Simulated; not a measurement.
# Lattice dynamics of SbAs (R3m)

Task: relax SbAs (R3m), then find its harmonic phonons.

Method: DFT PBEsol, scalar-relativistic, plane waves, PAW.

### Step 1. The starting structure

The structure is trigonal, space group R3m (No. 160). Conventional cell: a = 4.065 Å, b = 4.065 Å, c = 11.150 Å, α = 90.00°, β = 90.00°, γ = 120.00°. Sb has 6 As at 2.73 to 3.30 Å nearest. Nearest to As lie 6 Sb at 2.73 to 3.30 Å. Farther neighbours are not listed.

### Step 2. Relaxation

Harmonic phonons are second derivatives at a point where the forces vanish, and they are wanted at zero stress, so atoms and cell are relaxed first.

input.yaml reads:

```yaml
crystal:
  lattice:
    - [2.0327141219, 1.1735880455, 3.7165943]
    - [-2.0327141219, 1.1735880455, 3.7165943]
    - [0.0, -2.3471760909, 3.7165943]
  atoms:
    - { symbol: Sb, position: [0.22909841, 0.22909841, 0.22909841] }
    - { symbol: As, position: [0.77089959, 0.77089959, 0.77089959] }
kpoints:
  mp_grid: { grid: [15, 15, 15] }
hamiltonian:
  xc: pbesol
scf:
  occupations: { method: gaussian, width: 0.1 }
output:
  forces: true
  stress: true
  eigenvalues: true
  write_density: true
  write_potential: true
  elf: true
  volumetric_format: npy
relax:
  adjacent_minimum: "off"
  f_tol: 0.005
  max_steps: 80
  cell: { stress_tol: 0.05 }
```

Command:

```sh
dft run input.yaml --threads 4 --pin off --max-ram 14336MiB --backend cpu --events-out ev --progress --plain --runs-dir out
```

Numbers of over 12 decimals in the logs are rounded to 6 here.

Log:

```text
Engine: dft, aarch64-unknown-linux-gnu
Pseudopotentials: kind: paw
Pseudopotential: Sb, paw, valence charge 15, recommended cutoff 420 eV (normal), Sb.paw
Pseudopotential: As, paw, valence charge 15, recommended cutoff 420 eV (normal), As.paw
Functional definition: PBEsol
  exchange = pbesol_x
  correlation = pbesol_c
Crystal: 2 atoms, lattice volume = 53.197 Å³
Basis set: ecut = 420 eV, 1027 PW (Γ), exchange–correlation on 60×60×60 points (8 copies of the dense FFT grid, shifted against one another)
Bands: 19, of which v1, the nominal top of the filled ones, is band 15 counted from 1 (14 counted from 0)
Symmetry: 6 space group operations
Space group: R3m (ITA 160), of the structure as read, at distance tolerance 3.8e-5 Å
k-points: 344 of 3375 (time reversal used)
Non-local potential: Sb, projectors of the file, l = 0: 2, l = 1: 2, l = 2: 2, l = 3: 2
Non-local potential: As, projectors of the file, l = 0: 2, l = 1: 2, l = 2: 3, l = 3: 1
PAW form: soft (Blöchl's): semilocal exchange-correlation on the pseudo side does not see the compensation charge
PAW frozen core: Sb, regenerated for the run's functional, and the local potential with it (the file was generated under x = pbe(κ = 0.804, μ = 0.219515), c = pbe(β = 0.066725))
PAW frozen core: As, regenerated for the run's functional, and the local potential with it (the file was generated under x = pbe(κ = 0.804, μ = 0.219515), c = pbe(β = 0.066725))
PAW one-centre angular grid: Sb, 590 points (default); XC on 64 Gauss nodes
PAW one-centre angular grid: As, 590 points (default); XC on 64 Gauss nodes
Initial density: superposition of atomic densities (neutral atoms: chi_scale 0, normalization atom), corrected by the library's trained network
Initial wavefunctions: pseudopotential atomic-orbital guess
Functional: x = pbesol(κ = 0.804, μ = 0.123457), c = pbesol(β = 0.046)
SCF iter   1: F=—  HF=-11221.101076 eV  |F-HF|=—  |Δ(HF+E_count)|=         —  Δρ=3.09e-3  dr2=7.62e-3  ethr=1.77e-3  ⟨swp⟩=5.6  Hψ=32002  notcnv=0
preconditioner: auto → Kerker (q_TF=auto, 2.480 Å⁻¹)  [metal: Δε(μ)=0.025 eV  Ē_g=9.203 eV  σ=0.100 eV  W_gap=0.14  n_scr=14 (ndim 8)  ℏωp=16.1 eV  f_vac=0.006  D(μ)=0.27/eV (n_scr^D=0)]
SCF iter   2: F=—  HF=-11221.098135 eV  |F-HF|=—  |Δ(HF+E_count)|=   2.94e-3  Δρ=1.62e-3  dr2=1.75e-3  ethr=2.54e-5  ⟨swp⟩=1.6  Hψ=9858  notcnv=0
SCF iter   3: F=—  HF=-11221.097769 eV  |F-HF|=—  |Δ(HF+E_count)|=   3.66e-4  Δρ=4.19e-4  dr2=1.42e-4  ethr=5.85e-6  ⟨swp⟩=2.8  Hψ=9995  notcnv=0
SCF iter   4: F=—  HF=-11221.097755 eV  |F-HF|=—  |Δ(HF+E_count)|=   1.37e-5  Δρ=1.82e-4  dr2=2.34e-5  ethr=4.72e-7  ⟨swp⟩=2.9  Hψ=11423  notcnv=0
SCF iter   5: F=—  HF=-11221.097758 eV  |F-HF|=—  |Δ(HF+E_count)|=   2.77e-6  Δρ=5.04e-5  dr2=2.35e-6  ethr=7.80e-8  ⟨swp⟩=2.0  Hψ=11690  notcnv=0
SCF iter   6: F=—  HF=-11221.097758 eV  |F-HF|=—  |Δ(HF+E_count)|=   1.69e-7  Δρ=2.43e-5  dr2=2.76e-7  ethr=7.82e-9  ⟨swp⟩=2.0  Hψ=11699  notcnv=0
SCF iter   7: F=-11221.097758 eV  HF=-11221.097758 eV  |F-HF|=4.46e-9  |Δ(HF+E_count)|=   3.20e-7  Δρ=8.89e-6  dr2=4.30e-8  ethr=3.33e-10  ⟨swp⟩=9.3  Hψ=49242  notcnv=0
SCF 1 converged in 7 iterations: F = -11221.097758 eV  dr2 = 4.30e-8
  Residual-converged pass: ⟨swp⟩=1.0  Hψ=7926  notcnv=0  max |occ|·‖R‖ = 7.1e-9 eV (tolerance 1.0e-8 eV)  dr2=4.30e-8  dr2_onsite=4.62e-9  max |Δocc| = 3.3e-11
  greatest PAW one-centre occupation: 0.999 electrons in one spin orbital (limit 2), on the As atom at site 1 (counted from 0), in its partial waves of l = 2
relax step   1: F+E_penalty+E_count = -11221.09775777 eV  Δ(F+E_penalty+E_count) = +0.000e0 eV  max|allowed force component| = 1.101e-1 eV/Å  Δτ_max = 0.0000 Å  P = -1.670 GPa  Ω = 53.197 Å³  (7 SCF iters, dr2 threshold 1.00e-7 eV, accepted)
Crystal: 2 atoms, lattice volume = 48.716 Å³
Basis set: ecut = 420 eV, 941 PW (Γ), exchange–correlation on 60×60×60 points (8 copies of the dense FFT grid, shifted against one another)
Initial density: handed on by an earlier stage of this run
Initial wavefunctions: those handed on with the density
iter 1 solved again at ethr=1.70e-5 eV; its pass at ethr=3.10e-3 eV (dr2=5.09e-3 eV) is discarded
SCF iter   1: F=—  HF=-11221.111587 eV  |F-HF|=—  |Δ(HF+E_count)|=         —  Δρ=3.91e-3  dr2=5.10e-3  ethr=1.70e-5  ⟨swp⟩=2.0  Hψ=40189  notcnv=0
preconditioner: auto → Kerker (q_TF=auto, 2.517 Å⁻¹)  [metal: Δε(μ)=0.090 eV  Ē_g=9.554 eV  σ=0.100 eV  W_gap=0.47  n_scr=14 (ndim 8)  ℏωp=16.8 eV  f_vac=0.000  D(μ)=0.25/eV (n_scr^D=0)]
SCF iter   2: F=—  HF=-11221.110864 eV  |F-HF|=—  |Δ(HF+E_count)|=   7.24e-4  Δρ=2.29e-3  dr2=1.76e-3  ethr=1.70e-5  ⟨swp⟩=1.0  Hψ=6536  notcnv=0
SCF iter   3: F=—  HF=-11221.110669 eV  |F-HF|=—  |Δ(HF+E_count)|=   1.95e-4  Δρ=3.12e-4  dr2=5.77e-5  ethr=5.87e-6  ⟨swp⟩=3.0  Hψ=11713  notcnv=0
SCF iter   4: F=—  HF=-11221.110676 eV  |F-HF|=—  |Δ(HF+E_count)|=   6.86e-6  Δρ=1.42e-4  dr2=1.43e-5  ethr=1.92e-7  ⟨swp⟩=2.0  Hψ=11571  notcnv=0
SCF iter   5: F=—  HF=-11221.110674 eV  |F-HF|=—  |Δ(HF+E_count)|=   1.77e-6  Δρ=5.34e-5  dr2=2.48e-6  ethr=4.77e-8  ⟨swp⟩=2.0  Hψ=11693  notcnv=0
SCF iter   6: F=—  HF=-11221.110675 eV  |F-HF|=—  |Δ(HF+E_count)|=   3.93e-7  Δρ=2.18e-5  dr2=3.53e-7  ethr=8.25e-9  ⟨swp⟩=2.0  Hψ=11108  notcnv=0
SCF iter   7: F=-11221.110675 eV  HF=-11221.110675 eV  |F-HF|=2.49e-9  |Δ(HF+E_count)|=   2.43e-9  Δρ=5.71e-6  dr2=2.37e-8  ethr=6.67e-10  ⟨swp⟩=8.7  Hψ=41246  notcnv=0
SCF 2 converged in 7 iterations: F = -11221.110675 eV  dr2 = 2.37e-8
relax step   2: F+E_penalty+E_count = -11221.11067473 eV  Δ(F+E_penalty+E_count) = -1.292e-2 eV  max|allowed force component| = 6.902e-2 eV/Å  Δτ_max = 0.0674 Å  P = +1.665 GPa  Ω = 48.716 Å³  energy of the carried Pulay correction = +8.994e-4 eV  (7 SCF iters, dr2 threshold 2.00e-7 eV, accepted)
Crystal: 2 atoms, lattice volume = 50.252 Å³
Basis set: ecut = 420 eV, 983 PW (Γ), exchange–correlation on 60×60×60 points (8 copies of the dense FFT grid, shifted against one another)
iter 1 solved again at ethr=2.17e-6 eV; its pass at ethr=3.10e-3 eV (dr2=6.51e-4 eV) is discarded
SCF iter   1: F=—  HF=-11221.125254 eV  |F-HF|=—  |Δ(HF+E_count)|=         —  Δρ=1.30e-3  dr2=7.04e-4  ethr=2.17e-6  ⟨swp⟩=2.0  Hψ=43858  notcnv=0
preconditioner: auto → Kerker (q_TF=auto, 2.504 Å⁻¹)  [metal: Δε(μ)=0.018 eV  Ē_g=9.421 eV  σ=0.100 eV  W_gap=0.10  n_scr=14 (ndim 8)  ℏωp=16.6 eV  f_vac=0.002  D(μ)=0.21/eV (n_scr^D=0)]
SCF iter   2: F=—  HF=-11221.125183 eV  |F-HF|=—  |Δ(HF+E_count)|=   7.15e-5  Δρ=7.93e-4  dr2=2.70e-4  ethr=2.17e-6  ⟨swp⟩=1.0  Hψ=6536  notcnv=0
SCF iter   3: F=—  HF=-11221.125173 eV  |F-HF|=—  |Δ(HF+E_count)|=   9.26e-6  Δρ=1.36e-4  dr2=1.17e-5  ethr=8.98e-7  ⟨swp⟩=3.0  Hψ=11697  notcnv=0
SCF iter   4: F=—  HF=-11221.125173 eV  |F-HF|=—  |Δ(HF+E_count)|=   1.72e-7  Δρ=7.88e-5  dr2=4.26e-6  ethr=3.88e-8  ⟨swp⟩=2.0  Hψ=11512  notcnv=0
SCF iter   5: F=—  HF=-11221.125174 eV  |F-HF|=—  |Δ(HF+E_count)|=   6.53e-7  Δρ=2.60e-5  dr2=5.73e-7  ethr=1.42e-8  ⟨swp⟩=2.8  Hψ=11912  notcnv=0
SCF iter   6: F=-11221.125174 eV  HF=-11221.125174 eV  |F-HF|=1.08e-9  |Δ(HF+E_count)|=   1.24e-7  Δρ=6.93e-6  dr2=4.07e-8  ethr=6.67e-10  ⟨swp⟩=10.0  Hψ=47473  notcnv=0
SCF 3 converged in 6 iterations: F = -11221.125174 eV  dr2 = 4.07e-8
relax step   3: F+E_penalty+E_count = -11221.12517386 eV  Δ(F+E_penalty+E_count) = -1.450e-2 eV  max|allowed force component| = 4.835e-3 eV/Å  Δτ_max = 0.0224 Å  P = +0.053 GPa  Ω = 50.252 Å³  energy of the carried Pulay correction = +5.824e-4 eV  (6 SCF iters, dr2 threshold 2.00e-7 eV, accepted)
[...]
relax step   4: F+E_penalty+E_count = -11221.12692348 eV  Δ(F+E_penalty+E_count) = -1.750e-3 eV  max|allowed force component| = 3.076e-2 eV/Å  Δτ_max = 0.0024 Å  P = +0.059 GPa  Ω = 50.086 Å³  energy of the carried Pulay correction = +6.162e-4 eV  (4 SCF iters, dr2 threshold 2.00e-7 eV, accepted)
[...]
relax step   5: F+E_penalty+E_count = -11221.12591407 eV  Δ(F+E_penalty+E_count) = +1.009e-3 eV  max|allowed force component| = 1.016e-1 eV/Å  Δτ_max = 0.0154 Å  P = -0.421 GPa  Ω = 50.072 Å³  energy of the carried Pulay correction = +6.189e-4 eV  (6 SCF iters, dr2 threshold 5.91e-8 eV, rejected (line search))
[...]
relax step   6: F+E_penalty+E_count = -11221.12706039 eV  Δ(F+E_penalty+E_count) = -1.369e-4 eV  max|allowed force component| = 9.357e-4 eV/Å  Δτ_max = 0.0044 Å  P = -0.006 GPa  Ω = 50.022 Å³  energy of the carried Pulay correction = +6.292e-4 eV  (9 SCF iters, accepted)
Initial wavefunctions: pseudopotential atomic-orbital guess (no wavefunctions were taken with the density)
iter 1 solved again at ethr=2.38e-7 eV; its pass at ethr=3.10e-3 eV (dr2=7.15e-5 eV) is discarded
SCF iter   1: F=—  HF=-11221.126449 eV  |F-HF|=—  |Δ(HF+E_count)|=         —  Δρ=6.08e-5  dr2=2.53e-7  ethr=2.38e-7  ⟨swp⟩=2.7  Hψ=47345  notcnv=0
preconditioner: auto → Kerker (q_TF=auto, 2.505 Å⁻¹)  [metal: Δε(μ)=0.020 eV  Ē_g=9.436 eV  σ=0.100 eV  W_gap=0.11  n_scr=14 (ndim 8)  ℏωp=16.6 eV  f_vac=0.000  D(μ)=0.21/eV (n_scr^D=0)]
SCF iter   2: F=—  HF=-11221.126449 eV  |F-HF|=—  |Δ(HF+E_count)|=   1.48e-7  Δρ=3.44e-5  dr2=1.29e-7  ethr=8.42e-10  ⟨swp⟩=2.0  Hψ=11684  notcnv=0
SCF iter   3: F=—  HF=-11221.126449 eV  |F-HF|=—  |Δ(HF+E_count)|=   1.18e-7  Δρ=1.19e-5  dr2=1.65e-8  ethr=4.31e-10  ⟨swp⟩=2.1  Hψ=8201  notcnv=0
SCF iter   4: F=—  HF=-11221.126449 eV  |F-HF|=—  |Δ(HF+E_count)|=   8.98e-9  Δρ=1.52e-6  dr2=5.65e-10  ethr=5.51e-11  ⟨swp⟩=2.0  Hψ=11684  notcnv=0
SCF iter   5: F=-11221.126449 eV  HF=-11221.126449 eV  |F-HF|=9.09e-12  |Δ(HF+E_count)|=  8.91e-11  Δρ=1.45e-7  dr2=9.52e-12  ethr=1.00e-12  ⟨swp⟩=4.9  Hψ=30604  notcnv=0
SCF 7 converged in 5 iterations: F = -11221.126449 eV  dr2 = 9.52e-12
relax step   7: F+E_penalty+E_count = -11221.12644929 eV  Δ(F+E_penalty+E_count) = +6.111e-4 eV  max|allowed force component| = 8.820e-4 eV/Å  Δτ_max = 0.0000 Å  P = -0.006 GPa  Ω = 50.022 Å³  stress off target by 1.47e-2 GPa  SCF on the basis re-selected at this cell (its energy is not comparable with the rows above)  (5 SCF iters)
basis re-selected at this cell: Δ(F+E_penalty+E_count) = +6.111e-4 eV, ΔP = -0.001 GPa vs the last step (what re-selecting the basis moved, of the pressure what is left beyond the Pulay correction that the steps carried, after the strain that the cell walked since its last selection, with what the two solves' SCF thresholds leave and, on support functions, any second-order correction that the steps lacked; it is no m [...]
SCF converged after 5 iterations
Free energy (F): -11221.126449 eV
Harris-Foulkes:  -11221.126449 eV  (|F-HF|=9.09e-12)
Internal energy: -11221.125408 eV  (E = F + TS)
E sigma→0 (E₀):  -11221.125928 eV
Entropy (-TS):   -0.001042 eV (-0.521 meV/atom)
Fermi energy:    10.607965 eV
--- Per-component energies (eV) ---
  E_band       = -392.798226
  E_kinetic    = 310.273863
  E_local      = -3226.519277  (includes V_loc(G=0)·N_el)
  E_nonlocal   = -304.490770
  E_hartree    = 1632.855539
  E_xc         = -216.470028
  E_vxc        = -176.191541  (∫ρ·V_xc dr)
  E_paw        = -6291.823343  (= ΣΔE_a)
  E_vpaw       = -261.581674  (= ΣTr[D̂ρ^β])
  E_aug_tail   = 0.000006  (compensation charges beyond the density's cutoff)
  E_ewald      = -3126.249684
  E_core_change = 1.298286  (= ΣΔE_core)
  E_smearing   = -0.001042  (= −TS)
  E_closure    = 0.000000  (closes the sum)
  Σ components = -11221.126449   (vs F -11221.126449, Δ=0.00e0)
--- Forces (eV/Å), atoms counted from 1 ---
  atom   1  Sb     0.00000000    -0.00000000    -0.00088197
  atom   2  As    -0.00000000     0.00000000     0.00088194
  max |Σ_I F_I| component: 3.05e-8 eV/Å
--- Stress (GPa, compression-positive) ---
       -0.002238      -0.000000      -0.000000
       -0.000000      -0.002238      -0.000000
       -0.000000      -0.000000      -0.014686
  P = ⅓ Tr σ = -0.0064 GPa (-0.064 kbar)
--- Band table (eV; the first three rows and the last of 344) ---
  k-point 0: bands = [... 11 lower, 5.4847, 8.4949, 8.7261, 8.7261, 13.0951, 13.8047, 13.8047, 16.3461]
  k-point 1: bands = [... 11 lower, 5.2393, 8.5177, 8.7125, 8.8183, 13.0671, 13.6412, 13.6638, 16.0606]
  k-point 2: bands = [... 11 lower, 4.6206, 8.5236, 8.6776, 9.0614, 12.8954, 13.2342, 13.2763, 15.7338]
  k-point 343: bands = [... 11 lower, 1.0278, 8.3523, 8.9883, 10.2707, 10.9456, 11.1636, 12.6128, 18.1387]
--- Relaxed structure (6 steps of the walk, 5 accepted, 1 SCFs on fresh bases) ---
  F+E_penalty+E_count = -11221.12644929 eV   max|allowed force component| = 8.820e-4 eV/Å   (the final SCF, on the basis selected at the relaxed cell)
  cell:  # Å, volume = 50.0222 Å³
    - [2.027478, 1.170565, 3.512850]
    - [-2.027478, 1.170565, 3.512850]
    - [0, -2.341130, 3.512850]
  atoms:
    - { symbol: Sb, position: [0.233747, 0.233747, 0.233747] }
    - { symbol: As, position: [0.766251, 0.766251, 0.766251] }
```

It took 55 s on 4 threads of Arm Neoverse V2, shared host; peak memory 0.7 GiB.

Relaxation path:

```
step  energy less that of the first step (eV)  largest force component (eV/Å)  pressure (GPa)  volume (Å³)
   1                                   0.0000                          0.1101           -1.67        53.20
   2                                  -0.0129                          0.0690            1.67        48.72
   3                                  -0.0274                          0.0048            0.05        50.25
   4                                  -0.0292                          0.0308            0.06        50.09
   5                                  -0.0282                          0.1016           -0.42        50.07
   6                                  -0.0293                          0.0009           -0.01        50.02
  7*                                  -0.0287                          0.0009           -0.01        50.02
```

Relaxation steps marked * repeat the geometry before them on a plane-wave basis chosen anew for their cell, so energy and pressure can jump there. Relaxation step 5 was tried and not accepted.

Forces are held to the 6 operations that the run works with; a distortion that breaks them can't arise in this run.

```
conventional cell, symmetrised  before   after  change
                         a (Å)   4.065   4.055  -0.3 %
                         b (Å)   4.065   4.055  -0.3 %
                         c (Å)  11.150  10.539  -5.5 %
              volume (Å³/atom)   26.60   25.01  -6.0 %
```

The atoms that moved most (Å, as changes of fractional coordinates times the final cell):

```
atom     dx     dy      dz  length
 Sb1  0.000  0.000   0.049   0.049
 As2  0.000  0.000  -0.049   0.049
```

Final coordinates:

```xyz
2
Lattice="2.0275 1.1706 3.5128 -2.0275 1.1706 3.5128 0.0000 -2.3411 3.5128" Properties=species:S:1:pos:R:3 pbc="T T T"
Sb    0.0000    0.0000    2.4634
As    0.0000    0.0000    8.0752
```

This step gave:

- pressure: -0.006388 GPa
- volume per atom: 25.01 Å³
- gap on the k-mesh: 0 eV

Electrostatic potential energy in the ac plane of the conventional cell at fractional y = 0.000, with atoms of Sb and As within 0.2 Å of it. With pseudopotentials it is smooth inside the atoms' cores, unlike the true potential.

Ten even steps from '_' (-17 eV) to '@' (14 eV), each cell a mean:
```
@@@@@@@@@@@@%%%%@@@@@@@@@@@@
@@@@@@@@@@%%%%%%%%@@@@@@@@@@
####%%%%%%%%%%%%%%%%@@%%%%##
..::==##%%%%%%%%%%%%%%**--..
______==##%%@@@@@@%%**::____
______::##%%@@@@@@%%++..____
____..==##@@@@@@@@%%**::____
::--++##@@@@@@@@@@@@%%##==--
%%%%%%@@@@@@@@@@@@@@@@@@%%%%
@@@@@@@@@@%%%%%%%%@@@@@@@@@@
@@@@@@@@@@%%%%##%%%%@@@@@@@@
@@@@@@@@@@%%%%##%%%%@@@@@@@@
@@@@@@@@%%%%######%%@@@@@@@@
@@@@@@@@%%####**##%%%%@@@@@@
@@@@@@@@%%%%####%%%%@@@@@@@@
##%%%%@@@@@@@@%%@@@@@@@@%%%%
----++%%@@@@@@@@@@@@%%**==--
@@##--++%%@@@@@@@@@@##--++@@
@@@@====%%@@@@@@@@%%##--**@@
++==--**%%%%%%%%%%%%%%++--++
++**##%%%%%%######%%%%%%##++
@@@@@@@@%%####**##%%%%@@@@@@
@@@@@@@@%%%%####%%%%@@@@@@@@
@@@@@@@@@@@@%%%%%%@@@@@@@@@@
```
Columns run along a (4.1 Å; values clipped at the 3rd and 97th percentile), rows up along c (10.5 Å), edges of the conventional cell, whose origin can differ from the input's. Atoms in or near the plane, at fractional coordinates: Sb at (0.00, 0.77), As at (0.00, 0.23).

ELF in the ac plane of the conventional cell at fractional y = 0.000, with atoms of Sb and As within 0.2 Å of it. It is the smooth field of the valence electrons, not physical close to the nuclei.

Values, 24 rows by 14 columns, each cell a mean:
```
0.05 0.06 0.08 0.13 0.23 0.32 0.39 0.41 0.37 0.29 0.18 0.11 0.07 0.05
0.17 0.17 0.19 0.25 0.35 0.44 0.50 0.51 0.48 0.41 0.30 0.22 0.18 0.17
0.32 0.33 0.36 0.40 0.46 0.51 0.52 0.53 0.52 0.49 0.44 0.38 0.34 0.32
0.27 0.30 0.36 0.44 0.50 0.49 0.47 0.47 0.48 0.50 0.48 0.40 0.33 0.28
0.06 0.12 0.26 0.37 0.45 0.41 0.33 0.31 0.36 0.44 0.42 0.33 0.20 0.08
0.00 0.03 0.20 0.36 0.41 0.32 0.18 0.15 0.23 0.38 0.40 0.31 0.12 0.01
0.09 0.17 0.32 0.41 0.40 0.25 0.13 0.10 0.17 0.32 0.42 0.39 0.26 0.12
0.41 0.43 0.46 0.44 0.32 0.22 0.19 0.19 0.19 0.25 0.38 0.46 0.46 0.42
0.50 0.46 0.38 0.28 0.26 0.32 0.40 0.43 0.37 0.29 0.25 0.32 0.42 0.49
0.19 0.17 0.15 0.19 0.33 0.48 0.57 0.59 0.54 0.42 0.26 0.16 0.16 0.18
0.05 0.06 0.10 0.22 0.41 0.56 0.64 0.65 0.61 0.51 0.32 0.16 0.08 0.05
0.03 0.05 0.11 0.24 0.43 0.57 0.64 0.66 0.62 0.52 0.35 0.18 0.08 0.04
0.04 0.05 0.11 0.24 0.40 0.49 0.53 0.53 0.52 0.47 0.33 0.18 0.08 0.04
0.07 0.08 0.11 0.22 0.36 0.43 0.44 0.44 0.44 0.41 0.30 0.17 0.09 0.07
0.29 0.25 0.20 0.21 0.30 0.39 0.44 0.44 0.42 0.36 0.26 0.20 0.22 0.27
0.65 0.61 0.50 0.35 0.26 0.28 0.34 0.35 0.32 0.27 0.28 0.41 0.55 0.63
0.66 0.68 0.67 0.57 0.36 0.21 0.16 0.15 0.17 0.26 0.46 0.63 0.69 0.67
0.33 0.43 0.61 0.64 0.50 0.27 0.13 0.10 0.17 0.36 0.58 0.65 0.54 0.36
0.28 0.31 0.55 0.64 0.56 0.37 0.22 0.19 0.27 0.45 0.61 0.62 0.46 0.25
0.42 0.51 0.60 0.62 0.55 0.43 0.35 0.33 0.38 0.48 0.60 0.62 0.57 0.46
0.52 0.53 0.54 0.53 0.48 0.43 0.39 0.37 0.40 0.45 0.50 0.54 0.54 0.52
0.32 0.32 0.32 0.35 0.39 0.41 0.40 0.39 0.40 0.41 0.37 0.33 0.32 0.32
0.10 0.11 0.14 0.20 0.31 0.38 0.41 0.42 0.40 0.36 0.26 0.17 0.12 0.10
0.03 0.04 0.07 0.12 0.22 0.30 0.36 0.37 0.34 0.27 0.17 0.09 0.05 0.04
```
Columns run along a (4.1 Å), rows up along c (10.5 Å), edges of the conventional cell, whose origin can differ from the input's. Atoms in or near the plane, at fractional coordinates: Sb at (0.00, 0.77), As at (0.00, 0.23).

Valence density in the ac plane of the conventional cell at fractional y = 0.000, with atoms of Sb and As within 0.2 Å of it. It is the smooth field of the valence electrons, not physical close to the nuclei.

Ten steps, logarithmic in the rise over the least value, from '_' (0 e/Å³) to '@' (25 e/Å³), each cell a mean:
```
____________....____________
__________........__________
............................
----::..................::--
##**==::....______....--++##
@@%%++::..________....--**%%
##**--::..__________..::==**
--::....____________....::::
....______________________..
__________........__________
__________..........________
________............________
________............________
__________..........________
__________........__________
......__________________....
==--::..____________....::--
@@##==::..__________..--++%%
@@%%++::..________....--**@@
**++--......______....::--++
::........................::
________............________
__________........__________
____________....____________
```
Columns run along a (4.1 Å), rows up along c (10.5 Å), edges of the conventional cell, whose origin can differ from the input's. Atoms in or near the plane, at fractional coordinates: Sb at (0.00, 0.77), As at (0.00, 0.23).

In this step the volume went from 26.60 to 25.01 Å³/atom.

(Part 1 of 2 ends here.)

[Logs are printed without paths, hosts, clocks, repeated set-up lines and the standing remarks that a program may print on its own settings, such as how far it seeks lower states.]

[Hosts, paths, dates, database ids (printed as entryN), source tags and the programs' standing remarks are cut or masked in the printed files.]
